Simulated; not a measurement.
# The self-interstitial O_i (6-fold void) in SiO2 (P3_221) at charge 0, part 2 of 2

One charge state (0) of a self-interstitial in SiO2 (P3_221), run in a cell of 72 host atoms with 1 O put in.

Plane-wave PAW DFT, PBEsol; relaxation and single points of a defect supercell.

So far: Starting point; Relaxation, PBEsol.

### 2. Relaxation, PBEsol (continued)

Level of this step: plane-wave PAW DFT, PBEsol; relaxation of all atoms of a defect supercell.

Relaxation path (22 of 24):

| step | energy less that of the first step (eV) | largest force component (eV/Å) |
| --- | --- | --- |
| 1 | 0.0000 | 4.0481 |
| 2 | -1.8889 | 2.5152 |
| 3 | -3.4124 | 1.0419 |
| 4 | -4.0662 | 1.5848 |
| 5 | -4.4875 | 0.9101 |
| 6 | -4.6422 | 0.3745 |
| 8 | -4.7689 | 0.3850 |
| 9 | -4.7996 | 0.2747 |
| 10 | -4.8254 | 0.1897 |
| 11 | -4.8420 | 0.3067 |
| 12 | -4.8579 | 0.2521 |
| 13 | -4.9025 | 0.6935 |
| 14 | -5.0165 | 1.1448 |
| 15 | -5.0420 | 1.4998 |
| 16 | -5.3930 | 1.2093 |
| 17 | -5.5649 | 0.7832 |
| 19 | -5.3799 | 2.7893 |
| 20 | -5.8601 | 1.3381 |
| 21 | -5.9943 | 0.6745 |
| 22 | -6.0636 | 0.0901 |
| 23 | -6.0674 | 0.0744 |
| 24 | -6.0685 | 0.0183 |

Relaxation step 19 was tried and not accepted.

The atoms that moved most (Å, from the sites as typed, ahead of the random displacement, the mean shift of all atoms taken out):

| atom | dx | dy | dz | length |
| --- | --- | --- | --- | --- |
| O73 | -0.911 | 0.748 | 1.052 | 1.580 |
| O17 | 0.224 | 0.565 | 0.558 | 0.825 |
| O49 | 0.303 | -0.203 | 0.380 | 0.527 |
| O7 | -0.200 | -0.071 | -0.236 | 0.317 |
| Si46 | 0.186 | 0.015 | 0.229 | 0.295 |
| O50 | 0.207 | 0.136 | 0.147 | 0.288 |
| Si11 | -0.133 | -0.087 | -0.224 | 0.274 |
| Si66 | 0.146 | 0.007 | 0.134 | 0.198 |

The largest force component ends at 0.0183 eV/Å, within the tolerance of 0.02 eV/Å. The energy fell by 6.07 eV, counted from the randomly displaced start.

Neighbours of O73 at the end:

| atom | distance (Å) |
| --- | --- |
| O17 | 1.469 |
| Si11 | 1.653 |
| Si46 | 2.340 |
| O7 | 2.456 |
| O5 | 2.660 |
| O15 | 2.737 |
| O51 | 2.835 |
| O40 | 2.886 |
| O23 | 2.939 |
| O18 | 2.944 |

Among the bonds that opened: O17–Si11 1.62 to 2.48 Å.

Among the atoms that came to bonding distance: Si11–O73 1.65 Å (from 2.74); O17–O73 1.47 Å (from 2.19).

### 3. Single point on the relaxed structure

Defect states can disperse in a cell of this size, so the energy is taken again at a 2×2×2 shifted mesh, on the relaxed structure. This run also reports how far each state near the gap is spread.

The sampling is now a 2×2×2 shifted mesh.

The input, q0.point/input.yaml:

```yaml
crystal:
  checkpoint: "../q0.relax.run"
  host: checkpoint
basis:
  ecutwfc: 420
  xc_grid: 2
hamiltonian:
  xc: pbesol
kpoints:
  mp_grid: { grid: [2, 2, 2], shift: [0.5, 0.5, 0.5] }
scf:
  occupations: { method: fermi_dirac, width: 0.01 }
  max_iter: 60
output:
  forces: true
  eigenvalues: true
  charged_corrections:
    epsilon: [2.49, 2.49, 2.52]
    static_epsilon: [4.62, 4.62, 4.85]
    defect_position: [0.462931, 0.173328, 0.405135]
  eigenstates: { localisation: true }
  populations: true
  band_densities: [{ bands: [v1, v1] }, { bands: [c1, c1] }]
  write_density: true
  write_potential: true
  volumetric_format: npy
checkpoint:
  read: "../q0.relax.run"
  write: "../q0.point.run"
  compress: false
  write_wavefunctions: false
  write_every: 100000
```

Run with:

```sh
$ dft run input.yaml --threads 8 --pin off --max-ram 22609MiB --backend cpu --events-out ev --progress --plain --runs-dir out
```

Numbers of over 12 decimals in the logs are rounded to 6 here.

The log of the run:

```text
[...]
crystal.checkpoint: the structure is that of <dir>, a `relax` run, at its step 24: its result, under pbesol at a charge of 0 e; 73 atoms read, 0 with a starting moment; crystal.structure_sha256 for this input is
[...]
Crystal: 73 atoms, lattice volume = 922.944 Å³
Basis set: ecut = 420 eV, 18049 PW (Γ), exchange–correlation on 144×144×150 points (8 copies of the dense FFT grid, shifted against one another)
Bands: 268, of which v1, the nominal top of the filled ones, is band 195 counted from 1 (194 counted from 0)
Symmetry: 1 space group operations
[...]
k-points: 4 of 8 (time reversal used)
[...]
Stability of the state it starts from, as read at its close in the unpolarized treatment: not read negative (Ritz values of 1 − χ₀K, real part plus size of imaginary part, from 1.0 to 1.3, by its mixing steps under no symmetry)
[...]
iter 1 solved again at ethr=3.14e-7 eV; its pass at ethr=3.10e-3 eV (dr2=1.22e-3 eV) is discarded
[...]
SCF iter   4: F=-42475.042061 eV  HF=-42475.042061 eV  |F-HF|=1.93e-8  |Δ(HF+E_count)|=   1.15e-7  Δρ=2.63e-6  dr2=5.39e-8  ethr=2.56e-11  ⟨swp⟩=9.0  Hψ=7093  notcnv=0
SCF 1 converged in 4 iterations: F = -42475.042061 eV  dr2 = 5.39e-8
[...]
SCF converged after 4 iterations
Free energy (F): -42475.042061 eV
[...]
Internal energy: -42475.042061 eV  (E = F + TS)
E sigma→0 (E₀):  -42475.042061 eV
Fermi energy:    5.580679 eV
[...]
--- Forces (eV/Å), atoms counted from 1 ---
  atom   1  Si    -0.00413036    -0.00593871    -0.00478414
  atom   2  Si    -0.00259545    -0.00484303     0.00210536
  atom   3  Si     0.00303284    -0.00719188    -0.00351623
  [... 3 atoms left out ...]
  atom   7  O     -0.01194265     0.00101133     0.00414552
  [... 1 atom left out ...]
  atom   9  O      0.00868122     0.00482439     0.00000301
  [... 1 atom left out ...]
  atom  11  Si     0.01790158    -0.00308988    -0.00517185
  [... 11 atoms left out ...]
  atom  23  O      0.00228000    -0.00389233     0.00384426
  [... 13 atoms left out ...]
  atom  37  Si     0.00403823    -0.00246270     0.01631284
  [... 2 atoms left out ...]
  atom  40  O     -0.00523397     0.00638207    -0.00023811
  [... 2 atoms left out ...]
  atom  43  O      0.00162008    -0.00043687     0.00354576
  [... 7 atoms left out ...]
  atom  51  O      0.01067409    -0.00327378    -0.00503701
  [... 21 atoms left out ...]
  atom  73  O     -0.00984848     0.00010202    -0.00248278
  max |Σ_I F_I| component: 1.64e-4 eV/Å
--- Band table (eV) ---
[...]
[... further k-points left out ...]
--- Löwdin populations: 73 sites ---
  site symbol       q [e]
     0     Si      2.2359
     1     Si      2.2343
     2     Si      2.2377
  [... 3 atoms left out ...]
     6      O      6.7623
  [... 1 atom left out ...]
     8      O      6.7708
  [... 1 atom left out ...]
    10     Si      2.2326
  [... 11 atoms left out ...]
    22      O      6.7675
  [... 13 atoms left out ...]
    36     Si      2.2345
  [... 2 atoms left out ...]
    39      O      6.7710
  [... 2 atoms left out ...]
    42      O      6.7719
  [... 7 atoms left out ...]
    50      O      6.7671
  [... 21 atoms left out ...]
    72      O      6.4022
  spilling = 0.013618 (of n_electrons = 390.000000)
--- Band densities, each state counted as filled ---
  window                                       electrons  max residual (eV)  cut levels
  bands: [v1, v1]                               2.000000             3.0e-9           0
  bands: [c1, c1]                               2.000000             6.5e-5           0
```

Run time: 46 s. Hardware: 8 threads of Arm Neoverse V2, shared host; peak memory 4.4 GiB; 5.6 min of CPU time.

Under PBEsol at a 2×2×2 shifted mesh the largest force component on this structure is 0.02 eV/Å.

From eigenstates.tsv, first k-point; energies on the run's zero. The participation number counts the atoms that a state is spread over, of 73; bands count from 0.

| spin | band | energy (eV) | occupation | participation | largest share on | share |
| --- | --- | --- | --- | --- | --- | --- |
| both | 189 | 2.252 | 2.00 | 28.6 | O8 | 0.08 |
| both | 190 | 2.276 | 2.00 | 35.7 | O35 | 0.06 |
| both | 191 | 2.287 | 2.00 | 39.2 | O50 | 0.06 |
| both | 192 | 2.333 | 2.00 | 29.2 | O59 | 0.09 |
| both | 193 | 2.411 | 2.00 | 8.6 | O17 | 0.25 |
| both | 194 | 3.170 | 2.00 | 2.9 | O17 | 0.43 |
| both | 195 | 7.987 | 0.00 | 3.0 | O17 | 0.42 |
| both | 196 | 8.939 | 0.00 | 68.5 | O17 | 0.02 |
| both | 197 | 9.582 | 0.00 | 52.6 | O58 | 0.03 |
| both | 198 | 9.663 | 0.00 | 52.9 | O31 | 0.04 |
| both | 199 | 9.806 | 0.00 | 67.4 | O62 | 0.02 |

Under PBEsol at the first k-point of a 2×2×2 shifted mesh, the highest filled state is spread over 3 of 73 atoms, and the lowest empty one, 4.82 eV above it, is spread over 3 of 73 atoms.

Valence electrons by atom (Löwdin), nearest atoms first, with the excess over far atoms of the same element, which can also hold differences between inequivalent host sites (the log counts sites from 0):

| atom | distance from the centre (Å) | electrons | excess |
| --- | --- | --- | --- |
| O73 | 1.57 | 6.402 | -0.370 |
| O23 | 2.19 | 6.768 | -0.005 |
| O40 | 2.21 | 6.771 | -0.002 |
| O9 | 2.23 | 6.771 | -0.002 |
| Si3 | 2.26 | 2.238 | 0.003 |
| O7 | 2.60 | 6.762 | -0.010 |
| O43 | 2.65 | 6.772 | -0.001 |
| Si37 | 2.70 | 2.235 | 0.000 |

Smooth density of the highest filled band in the bc plane at fractional x = 0.463, through the centre, with atoms of O and Si within 0.45 Å of it.

Ten steps, logarithmic in the rise over the least value, from '_' (0.0 Å⁻³) to '@' (1.1 Å⁻³), each cell a mean:
```
________________________________________________________
________________________________________________________
________________________________________________________
________________________________________________________
________________________________________________________
________________________________________________________
______________::--::::..________________________________
____________..==++**++::________________________________
____________..==##@@%%==________________________________
______________..==%%##--..______________________________
____________......::--::..______________________________
____________..++%%**--__________________________________
____________::##@@##==..________________________________
____________::==++++--..________________________________
______________..::....__________________________________
________________________________________________________
________________________________________________________
________________________________________________________
________________________________________________________
________________________________________________________
________________________________________________________
________________________________________________________
________________________________________________________
________________________________________________________
```
Columns run along b (9.9 Å), rows up along c (10.9 Å). Atoms in or near the plane, at fractional coordinates: O at (0.29, 0.05), O at (0.36, 0.61), O at (0.79, 0.06), O at (0.80, 0.55), Si at (0.23, 0.16), Si at (0.74, 0.16), Si at (0.74, 0.66), O at (0.26, 0.50).

Smooth density of the lowest empty band in the bc plane at fractional x = 0.463, through the centre, with atoms of O and Si within 0.45 Å of it.

Ten steps, logarithmic in the rise over the least value, from '0' (0.0 Å⁻³) to '9' (2.0 Å⁻³), each cell a mean:
```
0000000000000000000000000000
0000000000000000000000000000
0000000000000000000000000000
0000000000000000000000000000
0000000000000000000000000000
0000000000000000000000000000
0000000012221000000000000000
0000000013432100000000000000
0000000245541000000000000000
0000000269840000000000000000
0000001456630000000000000000
0000002686100000000000000000
0000001243100000000000000000
0000011110000000000000000000
0000001100000000000000000000
0000000000000000000000000000
0000000000000000000000000000
0000000000000000000000000000
0000000000000000000000000000
0000000000000000000000000000
0000000000000000000000000000
0000000000000000000000000000
0000000000000000000000000000
0000000000000000000000000000
```
Columns run along b (9.9 Å), rows up along c (10.9 Å). Atoms in or near the plane, at fractional coordinates: O at (0.29, 0.05), O at (0.36, 0.61), O at (0.79, 0.06), O at (0.80, 0.55), Si at (0.23, 0.16), Si at (0.74, 0.16), Si at (0.74, 0.66), O at (0.26, 0.50).

Valence density in the bc plane at fractional x = 0.463, through the centre, with atoms of O and Si within 0.45 Å of it. It is the smooth field of the valence electrons, not physical close to the nuclei.

Ten steps, logarithmic in the rise over the least value, from '0' (0.0 e/Å³) to '9' (5.2 e/Å³), each cell a mean:
```
0000002344311000000013443100
0000000111100000000000111000
0000000111000000000000000000
0001111221000000000001111000
0122322332100001222222332100
1245543332100002345433443200
1346654333210012456544432100
0245543456642112355433432100
0123334579974101234335553200
0011223579985200122356886410
0000124677753100011247997420
0000136897531000000135786410
0000135886420000000013443210
0000013454210000000000111000
0000001111100000000000000000
0000001121100000000011221000
0112222333210001122223332100
1234433444310002344434443100
1345554443210012455544432100
1245543333200002355433432100
0123434555310001234335553200
0012335788631000122357886310
0001235899741000011357997420
0000024688631000000136886310
```
Columns run along b (9.9 Å), rows up along c (10.9 Å). Atoms in or near the plane, at fractional coordinates: O at (0.29, 0.05), O at (0.36, 0.61), O at (0.79, 0.06), O at (0.80, 0.55), Si at (0.23, 0.16), Si at (0.74, 0.16), Si at (0.74, 0.66), O at (0.26, 0.50).

### 4. What came out

```json
{"charge": "0", "total moment": "none, the run has no spin polarisation", "energy gained in the first finished relaxation of this state as set up": "6.07 eV, from the start as set up", "largest displacement from the places given at the start": "1.58 Å", "neighbours of O73": "O 1.47, Si 1.65, Si 2.34, O 2.46, O 2.66, O 2.74 Å", "highest filled state at the first k-point": "spread over 3 of 73 atoms", "lowest empty state at the first k-point": "4.82 eV above it, spread over 3 of 73 atoms"}
```

What this shows: At charge 0 the cell relaxes by 6.07 eV from its start (a figure that depends in part on that start) in its first finished relaxation; after the last one (PBEsol) atoms stand up to 1.58 Å from the places given at the start; at the first k-point the highest filled state is spread over 3 of 73 atoms and the lowest empty one lies 4.82 eV above it. The energy fell by 6.068 eV from the randomly displaced start; against the sites as typed, O73 ends farthest off, by 1.58 Å, once the mean shift is taken out. O73 ends 1.57 Å from where it was put, so the defect's name tells the start alone. What this leaves open: PBEsol makes the gap too small and tends to spread out bound carriers.

[Logs are printed without paths, hosts, clocks, repeated set-up lines and the standing remarks that a program may print on its own settings, such as how far it seeks lower states.]

[Hosts, paths, dates, database ids (printed as entryN), source tags and the programs' standing remarks are cut or masked in the printed files.]

[A defect's name tells the site on which it was built; relaxed atoms can leave that site.]

[For some hosts the program warned that the k-mesh of the response run may be too coarse for force constants and the static dielectric constant; such warnings are not shown here.]
